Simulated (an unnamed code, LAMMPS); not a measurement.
## Glassy 61SiO2-28B2O3-6K2O-6CaO (mol %) (63 atoms): a reference run and its variants

Density of this cell: 2.35 g/cm³. The cell holds 63 atoms: 11 Si, 10 B, 2 K, 1 Ca and 39 O. Its edges and angles: a = 9.360 Å, b = 9.360 Å, c = 9.360 Å, α = 90.0°, β = 90.0°, γ = 90.0°. 63 atoms (11 Si, 10 B, 2 K, 1 Ca, 39 O) placed at random at 2.2 g/cm³, melted at 3000 K for 20 ps at fixed volume with the Buckingham and Coulomb pair potential of Guillot and Sator (Geochim. Cosmochim. Acta 71, 1249 (2007)) with the boron terms of Wang et al. (J. Non-Cryst. Solids 498, 294 (2018)). Quenched from 3000 K to 300 K at 50 K/ps and fixed volume, held 10 ps at zero pressure.

Geometry: as built.

Reference run: Kohn-Sham DFT, PBE, PAW (set soft_2), plane waves (unnamed code), cutoff 420 eV, Γ point, fixed occupations.

```
r.m.s. force component                           : 1.107 eV/Å
pressure                                         : -1.26 GPa
gap (highest filled to lowest empty level) : 2.361 eV
SCF cycles                                       : 9
time                                             : 3.8 s on 4 threads of Intel Xeon 6975P-C (Granite Rapids), shared host
```

Variants, in no order:
A. cutoff 200 eV
B. functional r2SCAN (500 eV)
C. k-mesh 2×2×2
D. support functions low
E. functional revPBE

**Question.** Rank the variants by how far their forces lie from the reference's, least first.

D, C, E, B, A.

```tsv
variant	Δ force, r.m.s. (meV/Å)	share of r.m.s. force (%)
D. support functions low	1.25	0.113
C. k-mesh 2×2×2	12.2	1.10
E. functional revPBE	54.9	4.96
B. functional r2SCAN (500 eV)	137	12.4
A. cutoff 200 eV	310	28.0
```

[Logs are printed without paths, hosts, clocks, repeated set-up lines and the standing remarks that a program may print on its own settings, such as how far it seeks lower states.]

[Hosts, paths, dates, database ids (printed as entryN), source tags and the programs' standing remarks are cut or masked in the printed files.]
